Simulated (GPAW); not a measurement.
# Nb: plasmons and their dispersion

Wanted: the plasmon energy of Nb and how it moves with q. The cell comes from an older database entry, whose edges can differ from later determinations, mostly by under a per cent.

Main program and level: GPAW 26.7.0; DFT, PBE, plane-wave PAW (GPAW data sets), scalar-relativistic, RPA, finite momentum transfer.

The database entry behind the starting cell differs from later determinations by our own check (about 0.8 % long, hydrogen-cycled sample), so it need not match the best structure at ambient conditions.

### 1. The structure

It takes space group Im-3m (No. 229, cubic). Conventional cell: a = 3.328 Å, b = 3.328 Å, c = 3.328 Å, α = 90.00°, β = 90.00°, γ = 90.00°. Nb has 8 Nb at 2.88 Å nearest.

As a file:

```cif
data_structure
_symmetry_space_group_name_H-M 'Im-3m'
_symmetry_Int_Tables_number 229
_cell_length_a 3.3279
_cell_length_b 3.3279
_cell_length_c 3.3279
_cell_angle_alpha 90.000
_cell_angle_beta 90.000
_cell_angle_gamma 90.000
_cell_volume 36.86
loop_
_atom_site_label
_atom_site_type_symbol
_atom_site_symmetry_multiplicity
_atom_site_Wyckoff_symbol
_atom_site_fract_x
_atom_site_fract_y
_atom_site_fract_z
_atom_site_occupancy
Nb1 Nb 2 a 0.00000 0.00000 0.00000 1
```

### 2. Bands for the response

At the fixed density, many empty bands are solved on the mesh of the response, since the spectrum sums over them.

This step: DFT, PBE, plane-wave PAW (GPAW data sets), scalar-relativistic, bands at fixed density (GPAW 26.7.0).

The input, nscf.py:

```python
from ase.dft.bandgap import bandgap
from gpaw import GPAW, FermiDirac

calc = GPAW('gs.gpw').fixed_density(kpts={'size': (18, 18, 18), 'gamma': True}, nbands=30, convergence={'bands': 24},
                                    occupations=FermiDirac(0.05), txt='nscf.txt')
print('gap (eV)', bandgap(calc, output=None)[0])
print('direct gap (eV)', bandgap(calc, direct=True, output=None)[0])
print('top band over the Fermi level (eV)', min(calc.get_eigenvalues(kpt=k)[23] for k in range(len(calc.get_ibz_k_points()))) - calc.get_fermi_level())
calc.write('full.gpw', mode='all')
```

Run with:

```sh
OMP_NUM_THREADS=1 python nscf.py
```

Numbers of over 12 decimals in the logs are rounded to 6 here.

The log of the run:

```text
Diagonalizing LCAO Hamiltonian
Converting LCAO to pw mode
convergence criteria:
- Maximum integral of absolute [eigenst]ate change: 4e-08 eV^2 / valence electron
maximum number of iterations: 150

SCF iterations
|iter     |      energy | eigst |  dens |
|iter:   1||             | +3.25 |       |
|iter:   2||             | +1.18 |       |
|iter:   3||             | -1.25 |       |
|iter:   4||             | -2.94 |       |
|iter:   5||             | -4.87 |       |
|iter:   6||             | -6.35 |       |
|iter:   7||             | -7.78c|       |
SCF steps: 7
  __  _  _
 | _ |_)|_||  |
 |__||  | ||/\| - 26.7.0

Versions:
  Python: 3.12.14
  ASE:    3.29.0
  Numpy:  2.5.5
  Scipy:  1.18.1
  Libxc:  7.0.0

Input parameters:
  mode=PW(ecut=500.0),
  convergence={'bands': 24},
  gpts=array([15, 15, 15]),
  kpts=MonkhorstPack(size=(18, 18, 18), gamma=True),
  maxiter=150,
  nbands=30,
  occupations=Occupations(name='fermi-dirac', width=0.05, fixmagmom=False),
  parallel={},
  xc=XC(name='PBE')

--- standard output ---
gap (eV) 0.0
direct gap (eV) 0.0
top band over the Fermi level (eV) 40.871396
```

The job ended after 2.2 min (1 thread of Intel Xeon at 2.50GHz (Skylake/Cascade Lake), shared host; peak memory 0.18 GiB).

### 3. Loss at finite momentum

The inverse dielectric function at finite momentum is what electrons and inelastic X-rays measure.

This step: DFT, PBE, plane-wave PAW (GPAW data sets), scalar-relativistic, RPA, finite momentum transfer (GPAW 26.7.0).

The input, eels.py:

```python
import numpy as np
from gpaw.response.df import DielectricFunction

df = DielectricFunction('full.gpw', frequencies={'type': 'nonlinear', 'domega0': 0.03, 'omega2': 8},
                        ecut=50,
                        eta=0.15,
                        nbands=24,
                        txt='df.txt')
for i, q_c in enumerate([[0.0555555556, 0.0000000000, 0.0000000000], [0.1666666667, 0.0000000000, 0.0000000000], [0.2222222222, 0.0000000000, 0.0000000000], [0.2777777778, 0.0000000000, 0.0000000000], [0.3333333333, 0.0000000000, 0.0000000000], [0.4444444444, 0.0000000000, 0.0000000000]]):
    df.get_eels_spectrum(xc='RPA', q_c=np.array(q_c), filename=f'eels_{i}.csv')
```

Run with:

```sh
OMP_NUM_THREADS=1 python eels.py
```

The log of the run:

```text
Using integrator: PointIntegrator
NonLinearFrequencyDescriptor(from 0.000 to 104.051 eV, 544 points)
Nonperiodic BCs:  [False False False]
Using integrator: PointIntegrator
NonLinearFrequencyDescriptor(from 0.000 to 104.051 eV, 544 points)
Nonperiodic BCs:  [False False False]
Using integrator: PointIntegrator

Calculating chi0 body with:
    Ground state adapter containing:
    Number of spins: 1
    Number of kpoints: 5832
    Number of irreducible kpoints: 195
    Number of completely occupied states: 5
    Number of partially occupied states: 8

    Linear response parametrization:
    q_c: [0.0555555556, 0.0, 0.0]
    Number of frequency points: 544
    Planewave cutoff: 50.0
    Number of bands: 24
    Number of planewaves: 13
    Broadening (eta): 0.15

Integrating chi0 body.

Symmetries of q_c:
    Direct symmetries (Uq -> q): 4
    Indirect symmetries (TUq -> q): 0
In total 4 allowed symmetries.

1629 groups of equivalent kpoints. 72.067901% reduction.

Integral kind: spectral function
```

The job ended after 6.3 min (1 thread; peak memory 0.19 GiB).

Read-outs, printed or worked out from the files:

* centre of weight of the strongest loss peak in the window: 21.44 eV

The loss function −Im 1/ε(q,E) has structure finer than the step of the table below, so its rows give means over 1 eV, whole bins alone (the curve runs from 0 to 36 eV). Peaks (eV: height): q = 0.15 Å⁻¹ 21.6: 3.89; q = 0.45 Å⁻¹ 10.2: 0.789, 21.1: 3.01; q = 0.59 Å⁻¹ 10.2: 0.816, 21.3: 2.61; q = 0.74 Å⁻¹ 10.4: 0.731, 21.3: 2.26; q = 0.89 Å⁻¹ 10.7: 0.640, 21.2: 1.89.

The momentum lies along (0.00, 0.71, 0.71); sum at mesh points, not converged in k. Table of loss function −Im 1/ε(q,E) by energy loss; means over each step:

| energy loss (eV) | q = 0.15 Å⁻¹ | q = 0.45 Å⁻¹ | q = 0.59 Å⁻¹ | q = 0.74 Å⁻¹ | q = 0.89 Å⁻¹ | q = 1.19 Å⁻¹ |
| --- | --- | --- | --- | --- | --- | --- |
| 1 | 0.0116 | 0.0169 | 0.0190 | 0.0203 | 0.0222 | 0.0225 |
| 2 | 0.0420 | 0.0329 | 0.0347 | 0.0383 | 0.0419 | 0.0543 |
| 3 | 0.0534 | 0.0464 | 0.0463 | 0.0509 | 0.0584 | 0.0768 |
| 4 | 0.0486 | 0.0578 | 0.0636 | 0.0742 | 0.0867 | 0.105 |
| 5 | 0.0448 | 0.0614 | 0.0737 | 0.0891 | 0.106 | 0.132 |
| 6 | 0.0620 | 0.0750 | 0.0878 | 0.0977 | 0.108 | 0.130 |
| 7 | 0.105 | 0.0981 | 0.104 | 0.117 | 0.127 | 0.135 |
| 8 | 0.124 | 0.163 | 0.162 | 0.170 | 0.185 | 0.182 |
| 9 | 0.275 | 0.299 | 0.321 | 0.305 | 0.289 | 0.291 |
| 10 | 0.567 | 0.632 | 0.632 | 0.607 | 0.532 | 0.403 |
| 11 | 0.424 | 0.460 | 0.513 | 0.524 | 0.513 | 0.390 |
| 12 | 0.429 | 0.350 | 0.282 | 0.299 | 0.323 | 0.294 |
| 13 | 0.456 | 0.341 | 0.305 | 0.269 | 0.263 | 0.248 |
| 14 | 0.399 | 0.363 | 0.338 | 0.307 | 0.287 | 0.289 |
| 15 | 0.410 | 0.398 | 0.378 | 0.353 | 0.324 | 0.293 |
| 16 | 0.411 | 0.453 | 0.451 | 0.429 | 0.397 | 0.332 |
| 17 | 0.522 | 0.612 | 0.628 | 0.606 | 0.546 | 0.466 |
| 18 | 1.09 | 0.942 | 0.858 | 0.776 | 0.739 | 0.659 |
| 19 | 1.48 | 1.33 | 1.24 | 1.14 | 1.01 | 0.758 |
| 20 | 2.07 | 1.87 | 1.75 | 1.60 | 1.38 | 0.959 |
| 21 | 3.16 | 2.87 | 2.45 | 2.09 | 1.80 | 1.17 |
| 22 | 3.23 | 2.41 | 2.21 | 1.91 | 1.61 | 1.09 |
| 23 | 1.77 | 1.92 | 1.68 | 1.48 | 1.27 | 0.938 |
| 24 | 0.878 | 1.12 | 1.26 | 1.25 | 1.13 | 0.860 |
| 25 | 0.483 | 0.639 | 0.758 | 0.875 | 0.941 | 0.838 |
| 26 | 0.292 | 0.408 | 0.490 | 0.575 | 0.657 | 0.705 |
| 27 | 0.218 | 0.306 | 0.365 | 0.441 | 0.506 | 0.503 |
| 28 | 0.213 | 0.238 | 0.294 | 0.365 | 0.431 | 0.444 |
| 29 | 0.146 | 0.177 | 0.200 | 0.254 | 0.339 | 0.449 |
| 30 | 0.199 | 0.213 | 0.230 | 0.251 | 0.288 | 0.383 |
| 31 | 0.258 | 0.272 | 0.292 | 0.320 | 0.351 | 0.440 |
| 32 | 0.253 | 0.258 | 0.275 | 0.295 | 0.317 | 0.374 |
| 33 | 0.292 | 0.285 | 0.286 | 0.292 | 0.297 | 0.323 |
| 34 | 0.302 | 0.298 | 0.300 | 0.298 | 0.295 | 0.296 |
| 35 | 0.329 | 0.339 | 0.343 | 0.342 | 0.336 | 0.318 |

### 4. Results

```
centre of weight of the strongest loss peak in the window (loss at finite momentum, q = 0.15 per Å) : 21.4 eV
```

At q = 0.15 Å⁻¹ the loss function has distinct maxima near 9.7 eV and 21.6 eV. Loss at finite momentum: the centre of weight of the main loss peak, taken over the points above half height, moves from 21.4 eV at q = 0.15 Å⁻¹ to 22.0 eV at 1.19 Å⁻¹. Heights and fine structure depend on the k-mesh and the broadening typed. The window ends at 36 eV, and stronger loss can lie above it. 

[Machine, clock and banner lines and Python warnings are left out of the logs.]

[Logs are printed without paths, hosts, clocks, repeated set-up lines and the standing remarks that a program may print on its own settings, such as how far it seeks lower states.]

[Hosts, paths, dates, database ids (printed as entryN), source tags and the programs' standing remarks are cut or masked in the printed files.]
